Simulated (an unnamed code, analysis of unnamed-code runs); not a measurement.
# Calculated records

### MnSO4 (Cmcm): does an added hole stay on Mn?

The cell holds 48 atoms: 8 Mn, 8 S and 32 O. Its edges and angles: a = 10.622 Å, b = 8.647 Å, c = 9.686 Å, α = 70.6°, β = 50.1°, γ = 59.3°. It derives from MnSO4 (space group Cmcm). Nearest the centre at fractional (0.250, 0.750, 0.500): O38 at 1.39 Å, O45 at 1.40 Å, S10 at 2.30 Å, S13 at 2.30 Å, O26 at 2.41 Å, O29 at 2.41 Å, Mn4 at 2.42 Å, Mn2 at 2.42 Å. The cell carries charge +1.

| Item | Value |
| --- | --- |
| method | plane-wave PAW DFT, PBEsol+U; relaxation of all atoms of a supercell at fixed charge in a uniform background; PAW set soft_1 (and 2 further levels or steps) |
| program | unnamed code and analysis of the unnamed code runs 0.2.0 |
| settings of one run | cutoff 420 eV, 1×1×1 k-mesh, smearing width 0.01 eV, sites (3, 1), host order antiferromagnetic in the unit cell, high spin, PAW set soft 1, cell from the host's, relaxed in a run of its own, Hubbard terms Mn d U_eff 4.5 eV |
| cost | 2 runs, 2.5 min in all on 8 threads of Arm Neoverse N1, shared host (the runs of this entry) |
| notes | The cell carries charge +1 in a uniform background. The run is spin-polarised, with a total moment of -1.00 μB a cell (absolute 39.54). One k-point samples the zone, so gaps and level spacings can miss the band edges. Keep in mind: sampling at the zone centre alone can move energies of charged and open-shell states by tenths of an eV or more in cells of this size; the images are only 8.6 Å apart; gap and trapping depend on the U chosen (Mn d 4.5 eV). |
| carrier trapped on the chosen site | no |
| size of the moment change on that site | 0.04 μB |

With PBEsol+U (4.5 eV) (Mn d 4.5 eV) the hole does not stay on the chosen Mn atom: it is spread over more than 30 atoms in effect, so no hop between such sites was computed. The magnetic order was assumed and need not be the ground state; parallel spins on neighbours help a carrier to spread. The search for lower electronic states was switched off. Another U, a hybrid or another start may give another answer.

[Hosts, paths, dates, database ids (printed as entryN), source tags and the programs' standing remarks are cut or masked in the printed files.]
